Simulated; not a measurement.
# Mo (Im-3m): ballistic conductance

Is Mo (Im-3m) a good ballistic conductor?

Main program and level: unnamed code; plane-wave DFT, r2SCAN, PAW files; ballistic transport by layer matching (Landauer), zero bias.

**1. Starting point**

The structure is cubic, space group Im-3m (No. 229). Conventional cell: a = 3.147 Å, b = 3.147 Å, c = 3.147 Å, α = 90.00°, β = 90.00°, γ = 90.00°. Nearest to Mo lie 8 Mo at 2.73 Å.

**2. The bulk crystal**

A single point of the primitive cell comes first: the pressure and the density of states show where the cell and the Fermi level stand, and the states by energy give velocity sums over the whole Fermi surface.

File input.yaml:

```yaml
crystal:
  lattice:
    - [-1.573415, 1.573415, 1.573415]
    - [1.573415, -1.573415, 1.573415]
    - [1.573415, 1.573415, -1.573415]
  atoms:
    - { symbol: Mo, position: [0.0, 0.0, 0.0] }
hamiltonian:
  xc: r2scan
scf:
  occupations: { method: fermi_dirac, width: 0.05 }
kpoints:
  mp_grid: { grid: [18, 18, 18] }
output:
  states_by_energy: { minimum_broadening: 0.025 }
  dos: { projected: false, e_range: [-8, 6], de: 0.05 }
  forces: true
  stress: true
```

Run with:

```bash
> dft run input.yaml --threads 2 --pin off --max-ram 4096MiB --backend cpu --events-out ev --progress --plain --runs-dir out
```

Numbers of over 12 decimals in the logs are rounded to 6 here.

Log:

```text
Engine: dft, x86_64-unknown-linux-gnu
Pseudopotentials: kind: paw
Pseudopotential: Mo, paw, valence charge 14, recommended cutoff 500 eV (meta_gga), Mo.paw
Functional definition: r2SCAN
  parameter k0 = 0.174
  parameter k1 = 0.065
  parameter a1 = 4.9479
  exchange = r2scan_x(k0 = k0, k1 = k1, a1 = a1)
  correlation = r2scan_c
Crystal: 1 atoms, lattice volume = 15.581 Å³
Basis set: ecut = 500 eV, 381 PW (Γ), exchange–correlation on 80×80×80 points (64 copies of the dense FFT grid, shifted against one another)
Bands: 11, of which v1, the nominal top of the filled ones, is band 7 counted from 1 (6 counted from 0)
Symmetry: 48 space group operations
Space group: Im-3m (ITA 229), of the structure as read, at distance tolerance 2.5e-5 Å
k-points: 195 of 5832
Non-local potential: Mo, projectors of the file, l = 0: 3, l = 1: 2, l = 2: 2, l = 3: 1
PAW form: soft (Blöchl's): semilocal exchange-correlation on the pseudo side does not see the compensation charge
PAW frozen core: Mo, regenerated for the run's functional (the file was generated under x = pbe(κ = 0.804, μ = 0.219515), c = pbe(β = 0.066725))
PAW one-centre angular grid: Mo, 590 points (default); XC on 160 Gauss nodes
Initial density: superposition of atomic densities (neutral atoms: chi_scale 0, normalization atom), corrected by the library's trained network
Initial wavefunctions: pseudopotential atomic-orbital guess
Functional: x = r2scan, c = r2scan; τ floored in thin density (d = 2e-4 eV/Å³)
SCF iter   1: F=—  HF=-4967.596980 eV  |F-HF|=—  |Δ(HF+E_count)|=         —  Δρ=9.47e-3  dr2=1.08e-2  dr2_τ=1.99e-2  ethr=1.77e-3  ⟨swp⟩=5.3  Hψ=13227  notcnv=0
preconditioner: auto → none  [metal: Δε(μ)=0.043 eV  Ē_g=8.821 eV  σ=0.050 eV  W_gap=0.21  n_scr=0 (ndim 8)  ℏωp=23.0 eV  f_vac=0.000  D(μ)=0.57/eV (n_scr^D=0)]
SCF iter   2: F=—  HF=-4967.596523 eV  |F-HF|=—  |Δ(HF+E_count)|=   4.57e-4  Δρ=3.11e-3  dr2=2.85e-4  dr2_τ=4.43e-4  ethr=7.75e-5  ⟨swp⟩=2.9  Hψ=5738  notcnv=0  defer=8
SCF iter   3: F=—  HF=-4967.596764 eV  |F-HF|=—  |Δ(HF+E_count)|=   2.41e-4  Δρ=1.40e-3  dr2=5.59e-5  dr2_τ=1.44e-5  ethr=2.03e-6  ⟨swp⟩=1.1  Hψ=2205  notcnv=0  defer=8
SCF iter   4: F=—  HF=-4967.596826 eV  |F-HF|=—  |Δ(HF+E_count)|=   6.26e-5  Δρ=5.81e-5  dr2=1.98e-7  dr2_τ=4.39e-8  ethr=4.00e-7  ⟨swp⟩=3.0  Hψ=3598  notcnv=0  defer=8
iter 5 did not close the SCF: its close was put off for the readings that it lacked (scf_convergence_deferred on its scf_iter line)
SCF iter   5: F=-4967.596827 eV  HF=-4967.596827 eV  |F-HF|=1.47e-9  |Δ(HF+E_count)|=   4.58e-8  Δρ=7.46e-6  dr2=5.45e-9  dr2_τ=1.99e-9  ethr=1.42e-9  ⟨swp⟩=2.1  Hψ=3265  notcnv=0  defer=8
SCF iter   6: F=-4967.596827 eV  HF=-4967.596827 eV  |F-HF|=1.00e-11  |Δ(HF+E_count)|=  4.16e-10  Δρ=9.62e-7  dr2=7.51e-11  dr2_τ=9.10e-12  ethr=3.90e-11  ⟨swp⟩=1.8  Hψ=6597  notcnv=0
SCF 1 converged in 6 iterations: F = -4967.596827 eV  dr2 = 7.51e-11
  greatest PAW one-centre occupation: 0.997 electrons in one spin orbital (limit 2), on the Mo atom at site 0 (counted from 0), in its partial waves of l = 0
NSCF: frozen V_eff on 8 k-points
SCF converged after 6 iterations
Free energy (F): -4967.596827 eV
Harris-Foulkes:  -4967.596827 eV  (|F-HF|=1.00e-11)
Internal energy: -4967.592142 eV  (E = F + TS)
E sigma→0 (E₀):  -4967.594484 eV
Entropy (-TS):   -0.004684 eV (-4.684 meV/atom)
Fermi energy:    21.148123 eV
--- Per-component energies (eV) ---
  E_band       = -66.514053
  E_kinetic    = 440.062419
  E_local      = -778.844315  (includes V_loc(G=0)·N_el)
  E_nonlocal   = 142.190075
  E_hartree    = 256.990051
  E_xc         = -178.625481
  E_vxc        = -256.452174  (∫ρ·V_xc dr)
  E_paw        = -3217.164903  (= ΣΔE_a)
  E_vpaw       = -144.442890  (= ΣTr[D̂ρ^β])
  E_aug_tail   = 0.000003  (compensation charges beyond the density's cutoff)
  E_vtau       = 16.992506  (kinetic-family band-sum trace: ∫τ·v_τ [+ j·A + Jᵃ·Aᵃ] dr)
  E_ewald      = -1631.978787
  E_core_change = -0.221204  (= ΣΔE_core)
  E_smearing   = -0.004684  (= −TS)
  E_closure    = 0.000000  (closes the sum)
  Σ components = -4967.596827   (vs F -4967.596827, Δ=0.00e0)
--- Forces (eV/Å), atoms counted from 1 ---
  atom   1  Mo    -0.00000000     0.00000000    -0.00000000
  max |Σ_I F_I| component: 4.31e-32 eV/Å
--- Stress (GPa, compression-positive) ---
        0.951541      -0.000000      -0.000000
        0.000000       0.951541       0.000000
        0.000000       0.000000       0.951541
  P = ⅓ Tr σ = 0.9515 GPa (9.515 kbar)
--- Band table (eV; the first three rows and the last of 195) ---
  k-point 0: bands = [... 3 lower, -14.5676, 13.4781, 19.7051, 19.7051, 19.7051, 23.0452, 23.0452, 36.4528]
  k-point 1: bands = [... 3 lower, -14.5680, 13.6225, 19.6226, 19.6911, 19.8396, 22.9202, 23.0461, 36.5604]
  k-point 2: bands = [... 3 lower, -14.5690, 14.0349, 19.3935, 19.6319, 20.2374, 22.6430, 23.0547, 36.8184]
  k-point 194: bands = [... 3 lower, -15.6044, 15.4726, 15.4726, 25.2809, 25.2809, 25.2809, 30.6255, 30.6255]
```

Elapsed: 48 s, on 2 threads of AMD EPYC 9R45, shared host; peak memory 0.93 GiB.

Numbers from this step:

* free energy: -4967.5968 eV
* energy at zero smearing: -4967.5945 eV
* Fermi energy: 21.15 eV
* pressure: 0.9515 GPa

Cut short of the highest computed levels, where the bands run out. Table of density of states by energy, zero at the Fermi level; read off at these points:

energy (eV), density of states (states/eV a cell) and a bar:
```
   -7.750       0.00 
   -7.500       0.02 
   -7.250       0.04 
   -7.000       0.05 #
   -6.750       0.06 #
   -6.500       0.08 #
   -6.250       0.09 #
   -6.000       0.11 #
   -5.750       0.14 ##
   -5.500       0.45 #####
   -5.250       0.95 ###########
   -5.000       1.02 ############
   -4.750       1.15 #############
   -4.500       1.46 #################
   -4.300       1.52 ##################
   -4.250       1.46 #################
   -4.000       1.17 ##############
   -3.750       0.49 ######
   -3.500       1.37 ################
   -3.250       1.79 #####################
   -3.150       2.39 ############################
   -3.000       1.75 ####################
   -2.750       1.15 #############
   -2.500       0.87 ##########
   -2.250       0.92 ###########
   -2.000       1.37 ################
   -1.800       2.56 ##############################
   -1.750       2.37 ############################
   -1.500       1.23 ##############
   -1.250       0.64 ########
   -1.000       0.53 ######
   -0.750       0.48 ######
   -0.500       0.48 ######
   -0.250       0.47 ######
    0.000       0.52 ######
    0.250       0.71 ########
    0.500       0.89 ##########
    0.750       0.94 ###########
    1.000       1.04 ############
    1.250       1.30 ###############
    1.500       1.23 ##############
    1.750       1.26 ###############
    1.900       1.48 #################
    2.000       1.31 ###############
    2.250       1.38 ################
    2.500       1.65 ###################
```

The pressure of 0.95 GPa shows that this functional would expand the cell, by an amount that the stiffness sets; the lattice is kept as given.

**3. Current along the normal of (100)**

The cell is set up so that its first two vectors span the (100) plane. A perfect crystal passes every channel, so the count of right-moving states at the Fermi level is the result. The mesh across the current, 26×26, is finer than the density's, because channels open and close sharply across the zone. Energies from -0.27 to 0.27 eV in steps of 0.036 eV cover the slope of the Fermi function at 300 K, so the program can form a conductance.

System of this step: Mo. Symmetry: Im-3m, No. 229, cubic system. Conventional cell: a = 3.147 Å, b = 3.147 Å, c = 3.147 Å, α = 90.00°, β = 90.00°, γ = 90.00°. Nearest to Mo lie 8 Mo at 2.73 Å. built on the (1 0 0) plane.

File input.yaml:

```yaml
crystal:
  lattice:
    - [3.14683, 0.0, 0.0]
    - [0.0, 3.14683, 0.0]
    - [0.0, 0.0, 3.14683]
  atoms:
    - { symbol: Mo, position: [0.0, 0.0, 0.0] }
    - { symbol: Mo, position: [0.5, 0.5, 0.5] }
hamiltonian:
  xc: r2scan
scf:
  occupations: { method: fermi_dirac, width: 0.05 }
kpoints:
  mp_grid: { grid: [13, 13, 13] }
output:
  transmission:
    leads: [[0, 0]]
    kmesh: [26, 26]
    e_range: [-0.27, 0.27]
    de: 0.036
```

Log:

```text
[...]
Crystal: 2 atoms, lattice volume = 31.162 Å³
Basis set: ecut = 500 eV, 751 PW (Γ), exchange–correlation on 96×96×96 points (64 copies of the dense FFT grid, shifted against one another)
Bands: 18, of which v1, the nominal top of the filled ones, is band 14 counted from 1 (13 counted from 0)
Symmetry: 96 space group operations
[...]
k-points: 84 of 2197
[...]
SCF iter   1: F=—  HF=-9935.198256 eV  |F-HF|=—  |Δ(HF+E_count)|=         —  Δρ=9.38e-3  dr2=2.10e-2  dr2_τ=4.02e-2  ethr=1.77e-3  ⟨swp⟩=5.3  Hψ=6886  notcnv=0
[...]
SCF iter   6: F=-9935.198321 eV  HF=-9935.198321 eV  |F-HF|=6.48e-10  |Δ(HF+E_count)|=   4.86e-8  Δρ=3.42e-6  dr2=9.75e-10  dr2_τ=4.16e-10  ethr=1.93e-10  ⟨swp⟩=1.0  Hψ=4372  notcnv=0
SCF 1 converged in 6 iterations: F = -9935.198321 eV  dr2 = 9.75e-10
[...]
transmission: 55 of 525 steps passed
transmission: 105 of 525 steps passed
[...]
transmission: 525 of 525 steps passed
SCF converged after 6 iterations
Free energy (F): -9935.198321 eV
[...]
Internal energy: -9935.189765 eV  (E = F + TS)
E sigma→0 (E₀):  -9935.194043 eV
Entropy (-TS):   -0.008556 eV (-4.278 meV/atom)
Fermi energy:    21.186013 eV
[...]
--- Band table (eV; the first three rows and the last of 84) ---
  k-point 0: bands = [... 10 lower, 15.4740, 19.7060, 19.7060, 19.7060, 23.0472, 23.0472, 25.2829, 25.2829]
  k-point 1: bands = [... 10 lower, 15.5937, 19.6954, 19.6954, 19.7663, 22.8579, 23.1115, 24.8871, 24.8871]
  k-point 2: bands = [... 10 lower, 15.9317, 19.6767, 19.6767, 19.9461, 22.3328, 23.2971, 24.0116, 24.0116]
  k-point 83: bands = [... 10 lower, 18.1107, 18.5347, 18.5347, 18.6841, 23.8346, 23.8346, 23.8366, 23.8366]
--- Transmission ---
  basis      : 101 plane waves across, 5 finite elements along
  points     : 105, standing for a mesh of 26 x 26
  filling    : by the input's occupations and mesh, since the crystals that have channels conduct as metals do. If one of these is a semiconductor, that mesh has misplaced its level
  energies   : 16 from -0.270000 to 0.270000 eV about the Fermi level, 0.036000 eV apart; the leads are filled to 0.000000 eV, and channels, transmission and decay are at 0.018000 eV
  crystal 0  : Mo2, at the sites [0, 0], period 3.1468 Å: whole cells are its period
    offset         : up to 0.0000 Å between an atom of the period and one for which it stands
    filled         : 23.9 meV over the level at which it is neutral
    channels       : 1.547337e0 a spin
    conductance    : 1.2232e15 S/m² at 300 K; may be off by some 0.0 % by where its bands' edges are placed, 5.1 % from the k-mesh, 0.1 % from the distance to neutral
    slowest decay  : 0.0087 /Å at (0.3077, 0.1154)
```

Run time: 41 s. Hardware: 2 threads; peak memory 0.45 GiB; 76 s of CPU time.

This step gave:

```yaml
free_energy: -9935.1983 eV
energy_at_zero_smearing: -9935.1940 eV
fermi_energy: 21.19 eV
cell_area: 9.903 Å²
ballistic_conductance_of_the_lead: 1.22e15 S/m²
estimated_errors_of_the_lead_s_conductance: 0, 5.1, 0.1 % (band edges, k-mesh, distance from neutral)
lead_conductance_per_cell: 1.563 G₀
```

Per spin. The open channels, zone mean, lead by energy, zero at the Fermi level:

```csv
energy (eV),"open channels, zone mean, lead"
-0.270,1.55
-0.234,1.58
-0.198,1.57
-0.162,1.55
-0.126,1.57
-0.090,1.58
-0.054,1.55
-0.018,1.56
0.018,1.55
0.054,1.55
0.090,1.65
0.126,1.67
0.162,1.79
0.198,1.89
0.234,1.88
0.270,1.99
```

Open channels over k1 and k2. At -0.0180 eV from the Fermi level (the log's summary may quote the solved energy on the other side of it).

Values, 12 rows by 16 columns, each cell a mean:
```
1.97 1.78 0.46 0.00 0.00 0.43 3.37 3.97 4.05 3.92 2.24 0.07 0.00 0.00 1.06 1.92
0.62 0.38 0.18 0.00 0.00 0.00 1.20 3.06 3.62 2.50 0.46 0.00 0.00 0.00 0.33 0.38
0.00 0.00 0.00 0.00 0.00 0.11 1.61 2.31 2.59 2.21 0.91 0.02 0.00 0.00 0.00 0.00
0.62 0.14 0.00 0.00 0.27 1.40 1.96 2.00 2.00 2.00 1.88 0.89 0.09 0.00 0.00 0.38
3.69 3.18 1.41 1.61 1.81 2.00 3.43 3.69 3.69 3.69 2.78 1.95 1.73 1.44 1.96 3.57
4.00 4.06 3.60 2.83 2.14 2.00 3.69 4.00 4.00 4.00 2.92 2.00 2.36 2.96 4.07 4.00
4.00 3.89 2.81 2.55 2.00 2.00 3.69 4.00 4.00 4.00 2.92 2.00 2.07 2.63 3.33 4.00
2.46 1.57 0.38 0.50 1.14 1.92 2.65 2.77 2.77 2.77 2.36 1.67 0.88 0.38 0.65 2.11
0.00 0.00 0.00 0.00 0.02 0.66 1.86 2.00 2.14 2.00 1.50 0.27 0.00 0.00 0.00 0.00
0.00 0.00 0.00 0.00 0.00 0.00 1.33 2.65 2.91 2.34 0.57 0.00 0.00 0.00 0.00 0.00
1.51 1.17 0.39 0.00 0.00 0.00 2.07 3.61 4.13 3.21 0.99 0.00 0.00 0.00 0.80 1.23
2.00 1.92 0.67 0.00 0.00 0.85 3.67 4.00 4.00 4.00 2.84 0.14 0.00 0.00 1.36 2.00
```
Columns: k1 (b1) from -0.5 to 0.462; rows upwards: k2 (b2) from -0.5 to 0.462.

K parallel (0, 0); listed up to 1.5 Å⁻¹. The Im kz of the slowest decaying states by energy, zero at the Fermi level:

```csv
energy (eV),decay 1 (Å⁻¹),decay 2 (Å⁻¹),decay 3 (Å⁻¹)
-0.270,0.446,0.716,0.803
-0.234,0.447,0.721,0.797
-0.198,0.447,0.725,0.790
-0.162,0.448,0.729,0.784
-0.126,0.449,0.732,0.778
-0.090,0.449,0.736,0.772
-0.054,0.450,0.740,0.765
-0.018,0.450,0.743,0.759
0.018,0.451,0.747,0.752
0.054,0.451,0.746,0.750
0.090,0.452,0.739,0.753
0.126,0.452,0.732,0.756
0.162,0.453,0.725,0.759
0.198,0.453,0.719,0.762
0.234,0.453,0.711,0.765
0.270,0.454,0.704,0.767
```

The program's largest error estimate for it is 5.1 %, from the k-mesh.

By hand: G/A = G0 N/A = 7.748×10⁻⁵ S × 1.563 / 9.903×10⁻²⁰ m² = 1.22×10¹⁵ S/m², with N the thermal mean of the channels per spin.

[end of part 1 of 3]

[Logs are printed without paths, hosts, clocks, repeated set-up lines and the standing remarks that a program may print on its own settings, such as how far it seeks lower states.]

[Hosts, paths, dates, database ids (printed as entryN), source tags and the programs' standing remarks are cut or masked in the printed files.]
